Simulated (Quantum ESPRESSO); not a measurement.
# KZnF3 (Pm-3m): functionals and potentials for phonons, part 3 of 4

Wanted: the same phonon run on KZnF3 (Pm-3m) at several levels.

Quantum ESPRESSO 7.5; DFT LDA, scalar-relativistic, plane waves, PseudoDojo norm-conserving pseudopotentials.

So far, mean static dielectric tensor (ions relaxed, fixed cell): step 6 (zone-centre analysis) 9.27.

## (8) Relaxation, PBE, PseudoDojo NC

Each level has its own equilibrium cell, and frequencies belong to that cell.

The potential files change with the level, under the same file names as before.

This step: DFT PBE, scalar-relativistic, plane waves, PseudoDojo norm-conserving pseudopotentials (Quantum ESPRESSO 7.5).

relax.in reads:

```
&control
   calculation = 'vc-relax'
   prefix = 'x'
   outdir = './tmp'
   pseudo_dir = './pseudo'
   tprnfor = .true.
   tstress = .true.
   forc_conv_thr = 2.0d-05
   etot_conv_thr = 1.0d-07
   nstep = 40
/
&system
   ibrav = 1
   celldm(1) = 7.50136061
   nat = 5
   ntyp = 3
   ecutwfc = 101
   occupations = 'fixed'
   nbnd = 27
/
&electrons
   conv_thr = 1.0d-11
   mixing_beta = 0.7
   electron_maxstep = 100
/
&ions
/
&cell
   press_conv_thr = 0.2
/
ATOMIC_SPECIES
 K      39.0983  K.upf
 Zn     65.3800  Zn.upf
 F      18.9984  F.upf
ATOMIC_POSITIONS crystal
 K      0.000000000   0.000000000   0.000000000
 Zn     0.500000000   0.500000000   0.500000000
 F      0.500000000   0.500000000   0.000000000
 F      0.000000000   0.500000000   0.500000000
 F      0.500000000   0.000000000   0.500000000
K_POINTS automatic
 6 6 6 0 0 0
```

On the command line:

```console
OMP_NUM_THREADS=1 mpirun -n 8 pw.x -nk 8 -in relax.in > relax.out
```

The log of the run:

```text
[banners, grids, parts of the stress and lines that vanish by symmetry left out]
[banner, memory and clock lines left out]
Program PWSCF v.7.5

[...]
kinetic-energy cutoff     =     101.0000  Ry
     charge density cutoff     =     404.0000  Ry
     scf convergence threshold =      1.0E-11
[...]
energy convergence thresh.=      1.0E-07
     force convergence thresh. =      2.0E-05
     press convergence thresh. =      2.0E-01
     Exchange-correlation= PBE
                           (   1   4   3   4   0   0   0)
[...]
48 Sym. Ops., with inversion, found
[...]
number of k points=    20
[...]
End of self-consistent calculation
[...]
highest occupied, lowest unoccupied level (ev):     6.0661   10.2389
!    total energy              =    -626.53626755 Ry
[...]
convergence has been achieved in  11 iterations
[...]
press convergence thresh. =      2.0E-01
     Exchange-correlation= PBE
                           (   1   4   3   4   0   0   0)
[...]
48 Sym. Ops., with inversion, found
[...]
number of k points=    20
[...]
End of self-consistent calculation
[...]
highest occupied, lowest unoccupied level (ev):     4.2684    8.1118
!    total energy              =    -626.55213814 Ry
[...]
convergence has been achieved in  12 iterations
[...]
atom    1 type  1   force =     0.00000000    0.00000000    0.00000000
     atom    2 type  2   force =     0.00000000    0.00000000    0.00000000
     atom    3 type  3   force =     0.00000000    0.00000000    0.00000000
     atom    4 type  3   force =     0.00000000    0.00000000    0.00000000
     atom    5 type  3   force =     0.00000000    0.00000000    0.00000000
     Total force =     0.000000     Total SCF correction =     0.000000
[...]
total   stress  (Ry/bohr**3)                   (kbar)     P=        0.05
[...]
XML data file, charge density, pseudopotentials, collected wavefunctions
```

Run time: 60 s. Hardware: 8 MPI ranks of Arm Neoverse V2, shared host.

Step by step:

| step | energy less that of the first step (eV) | largest force (eV/Å) | pressure (GPa) | volume (Å³) |
| --- | --- | --- | --- | --- |
| 1 | 0.0000 | 0.0000 | 10.39 | 62.55 |
| 2 | -0.1579 | 0.0000 | 4.86 | 65.92 |
| 3 | -0.2137 | 0.0000 | 0.77 | 69.20 |
| 4 | -0.2154 | 0.0000 | 0.08 | 69.86 |
| 5 | -0.2154 | 0.0000 | 0.00 | 69.93 |
| 6 | -0.2154 | 0.0000 | 0.00 | 69.93 |
| 7 | -0.2159 | 0.0000 | 0.01 | 69.93 |

| conventional cell, symmetrised | before | after | change |
| --- | --- | --- | --- |
| a (Å) | 3.970 | 4.120 | +3.8 % |
| b (Å) | 3.970 | 4.120 | +3.8 % |
| c (Å) | 3.970 | 4.120 | +3.8 % |
| volume (Å³/atom) | 12.51 | 13.99 | +11.8 % |

Final coordinates:

```cif
data_structure
_symmetry_space_group_name_H-M 'P 1'
_symmetry_Int_Tables_number 1
_cell_length_a 4.1199
_cell_length_b 4.1199
_cell_length_c 4.1199
_cell_angle_alpha 90.000
_cell_angle_beta 90.000
_cell_angle_gamma 90.000
_cell_volume 69.93
loop_
_atom_site_label
_atom_site_type_symbol
_atom_site_fract_x
_atom_site_fract_y
_atom_site_fract_z
_atom_site_occupancy
K1 K 0.00000 0.00000 0.00000 1
Zn2 Zn 0.50000 0.50000 0.50000 1
F3 F 0.50000 0.50000 0.00000 1
F4 F 0.00000 0.50000 0.50000 1
F5 F 0.50000 0.00000 0.50000 1
```

Read from the output:

```
volume per atom   : 13.99 Å³
pressure          : 0.005 GPa
gap on the k-mesh : 3.843 eV
```

The volume changes by +11.8 % from the cell with which this run began.

## (9) Ground state, PBE, PseudoDojo NC

scf.in reads:

```
&control
   calculation = 'scf'
   prefix = 'x'
   outdir = './tmp'
   pseudo_dir = './pseudo'
   tprnfor = .true.
   tstress = .true.
/
&system
   ibrav = 1
   celldm(1) = 7.78552625
   nat = 5
   ntyp = 3
   ecutwfc = 84.0
   occupations = 'fixed'
   nbnd = 27
/
&electrons
   conv_thr = 1.0d-12
   mixing_beta = 0.7
   electron_maxstep = 100
/
ATOMIC_SPECIES
 K      39.0983  K.upf
 Zn     65.3800  Zn.upf
 F      18.9984  F.upf
ATOMIC_POSITIONS crystal
 K      0.000000000   0.000000000   0.000000000
 Zn     0.500000000   0.500000000   0.500000000
 F      0.500000000   0.500000000   0.000000000
 F      0.000000000   0.500000000   0.500000000
 F      0.500000000   0.000000000   0.500000000
K_POINTS automatic
 6 6 6 0 0 0
```

On the command line:

```console
OMP_NUM_THREADS=1 mpirun -n 8 pw.x -nk 8 -in scf.in > scf.out
```

The log of the run:

```text
[banners, grids, parts of the stress and lines that vanish by symmetry left out]
[banner, memory and clock lines left out]
Program PWSCF v.7.5

[...]
kinetic-energy cutoff     =      84.0000  Ry
     charge density cutoff     =     336.0000  Ry
     scf convergence threshold =      1.0E-12
[...]
Exchange-correlation= PBE
                           (   1   4   3   4   0   0   0)
[...]
48 Sym. Ops., with inversion, found
[...]
number of k points=    20
[...]
End of self-consistent calculation
[...]
highest occupied, lowest unoccupied level (ev):     4.2683    8.1119
!    total energy              =    -626.55206126 Ry
[...]
convergence has been achieved in  12 iterations
[...]
atom    1 type  1   force =     0.00000000    0.00000000    0.00000000
     atom    2 type  2   force =     0.00000000    0.00000000    0.00000000
     atom    3 type  3   force =     0.00000000    0.00000000    0.00000000
     atom    4 type  3   force =     0.00000000    0.00000000    0.00000000
     atom    5 type  3   force =     0.00000000    0.00000000    0.00000000
     Total force =     0.000000     Total SCF correction =     0.000000
[...]
total   stress  (Ry/bohr**3)                   (kbar)     P=        0.01
[...]
XML data file, charge density, pseudopotentials, collected wavefunctions
```

Run time: 11 s. Hardware: 8 MPI ranks.

This step gave:

```yaml
pressure: 0.001 GPa
gap_on_the_k_mesh: 3.844 eV
```

## (10) Linear response at Γ, PBE, PseudoDojo NC

It starts from a fresh copy of the ground state of step 9.

ph.in reads:

```
phonons
&inputph
   prefix = 'x'
   outdir = './tmp'
   fildyn = 'g.dyn'
   tr2_ph = 1.0d-18
   epsil = .true.
/
0.000000000000 0.000000000000 0.000000000000
```

On the command line:

```console
OMP_NUM_THREADS=1 mpirun -n 8 ph.x -nk 8 -in ph.in > ph.out
```

The log of the run:

```text
[banners, grids, parts of the stress and lines that vanish by symmetry left out]
[banner, memory and clock lines left out]
Program PHONON v.7.5

[...]
Exchange-correlation= PBE
                           (   1   4   3   4   0   0   0)
[...]
kinetic-energy cut-off    =      84.0000  Ry
     charge density cut-off    =     336.0000  Ry
     convergence threshold     =      1.0E-18
[...]
Exchange-correlation= PBE
                           (   1   4   3   4   0   0   0)
[...]
q = (   0.0000000   0.0000000   0.0000000 )
     49 Sym.Ops. (with q -> -q+G )
     G cutoff =  515.8881  (  49029 G-vectors)     FFT grid: ( 45, 45, 45)
     number of k points=    20
[...]
Mode symmetry, O_h (m-3m)  point group:
[...]
Dielectric constant
[...]
End of electric fields calculation
          Dielectric constant in cartesian axis
          (       2.366978217       0.000000000       0.000000000 )
[...]
freq (    2) =       0.278050 [THz] =       9.274738 [cm-1]
     freq (    3) =       0.278050 [THz] =       9.274738 [cm-1]
     freq (    4) =       3.457549 [THz] =     115.331422 [cm-1]
     freq (    5) =       3.457549 [THz] =     115.331422 [cm-1]
     freq (    6) =       3.457549 [THz] =     115.331422 [cm-1]
     freq (    7) =       4.351832 [THz] =     145.161505 [cm-1]
     freq (    8) =       4.351832 [THz] =     145.161505 [cm-1]
     freq (    9) =       4.351832 [THz] =     145.161505 [cm-1]
     freq (   10) =       5.272925 [THz] =     175.885857 [cm-1]
     freq (   11) =       5.272925 [THz] =     175.885857 [cm-1]
     freq (   12) =       5.272925 [THz] =     175.885857 [cm-1]
     freq (   13) =      11.306563 [THz] =     377.146353 [cm-1]
     freq (   14) =      11.306563 [THz] =     377.146353 [cm-1]
     freq (   15) =      11.306563 [THz] =     377.146353 [cm-1]
[...]
Mode symmetry, O_h (m-3m)  point group:
     freq (   1-   3) =          9.3  [cm-1]   --> T_1u G_15  G_4- I
     freq (   4-   6) =        115.3  [cm-1]   --> T_1u G_15  G_4- I
     freq (   7-   9) =        145.2  [cm-1]   --> T_2u G_25  G_5-
     freq (  10-  12) =        175.9  [cm-1]   --> T_1u G_15  G_4- I
     freq (  13-  15) =        377.1  [cm-1]   --> T_1u G_15  G_4- I
```

Run time: 8.5 min. Hardware: 8 MPI ranks.

This step gave:

* miss of the charge sum rule: 7.90e-4 e
* largest acoustic frequency at the zone centre before the sum rule: 9.27 cm⁻¹
* highest optical zone-centre mode (no LO-TO term): 377.1 cm⁻¹
* lowest optical zone-centre mode: 115.3 cm⁻¹
* mean high-frequency dielectric constant: 2.367
* largest Born charge in size (third of the trace): 2.350 e

Born charge (rows field, columns displacement), before the sum rule (e), principal values of the symmetric part by kind of site:

| atom | atoms with these values | low | middle | high | mean |
| --- | --- | --- | --- | --- | --- |
| K1 | 1 | 1.19 | 1.19 | 1.19 | 1.19 |
| Zn2 | 1 | 2.35 | 2.35 | 2.35 | 2.35 |
| F3 | 3 | -1.76 | -0.89 | -0.89 | -1.18 |

In full for F3:

```
-0.89  0.00  0.00
 0.00 -0.89  0.00
 0.00  0.00 -1.76
```

The acoustic modes at Γ come out as far as 9.3 cm⁻¹ from zero, where they should vanish, a small numerical error; the Born charges miss their sum rule by 7.9e-4 e, which is good.

## (11) Modes with the sum rule, PBE, PseudoDojo NC

dynmat.in reads:

```
&input
   fildyn = 'g.dyn'
   asr = 'simple'
   fileig = 'dynmat.eig'
   lperm = .true.
/
```

On the command line:

```console
dynmat.x -in dynmat.in > dynmat.out
```

The log of the run:

```text
[banners, grids, parts of the stress and lines that vanish by symmetry left out]
[banner, memory and clock lines left out]
Program DYNMAT v.7.5

     Reading Dynamical Matrix from file g.dyn
     ...Force constants read
     ...epsilon and Z* read
     A direction for q was not specified:TO-LO splitting will be absent

     Polarizability (A^3 units)
     multiply by 0.686974 for Clausius-Mossotti correction
         7.607099    0.000000    0.000000
         0.000000    7.607099    0.000000
[...]
IR activities are in (D/A)^2/amu units

# mode   [cm-1]    [THz]      IR
    1     -0.00   -0.0000    0.0000
    2      0.00    0.0000    0.0000
[...]
14    377.23   11.3090    3.0664
   15    377.23   11.3090    3.0664

Electronic dielectric permittivity tensor (relative, adimensional)
[...]
... with zone-center polar mode contributions
[...]
0.000000   10.441772   -0.000000
        -0.000000   -0.000000   10.441772

[end of the log left out, with the tail of the file of modes that dynmat.x writes under the same name]
```

It took 0.47 s on 1 thread.

This step gave:

```
highest optical zone-centre mode (no LO-TO term) : 377.2 cm⁻¹
mean static dielectric constant                  : 10.44
```

Unit eigenvectors of the mass-weighted matrix after the sum rule; no LO-TO term. The modes at Γ (shares of kinetic energy by element, %):

| mode | frequency (cm⁻¹) | symmetry | K % | Zn % | F % |
| --- | --- | --- | --- | --- | --- |
| 1 | 0.0 | acoustic | 24 | 40 | 35 |
| 2 | 0.0 | acoustic | 24 | 40 | 35 |
| 3 | 0.0 | acoustic | 24 | 40 | 35 |
| 4 | 115.3 | T1u | 75 | 9 | 17 |
| 5 | 115.3 | T1u | 75 | 9 | 17 |
| 6 | 115.3 | T1u | 75 | 9 | 17 |
| 7 | 145.3 | T2u | 0 | 0 | 100 |
| 8 | 145.3 | T2u | 0 | 0 | 100 |
| 9 | 145.3 | T2u | 0 | 0 | 100 |
| 10 | 175.6 | T1u | 1 | 44 | 55 |
| 11 | 175.6 | T1u | 1 | 44 | 55 |
| 12 | 175.6 | T1u | 1 | 44 | 55 |
| 13 | 377.2 | T1u | 0 | 7 | 93 |
| 14 | 377.2 | T1u | 0 | 7 | 93 |
| 15 | 377.2 | T1u | 0 | 7 | 93 |

With PBE and PseudoDojo NC the highest optical mode lies at 377 cm⁻¹, -17.5 % from the first level, in a cell 11.8 % larger.

(Part 3 of 4 ends here.)

[Host names and launcher messages were left out of these logs when they were recorded.]

[Logs are printed without paths, hosts, clocks, repeated set-up lines and the standing remarks that a program may print on its own settings, such as how far it seeks lower states.]

[Hosts, paths, dates, database ids (printed as entryN), source tags and the programs' standing remarks are cut or masked in the printed files.]
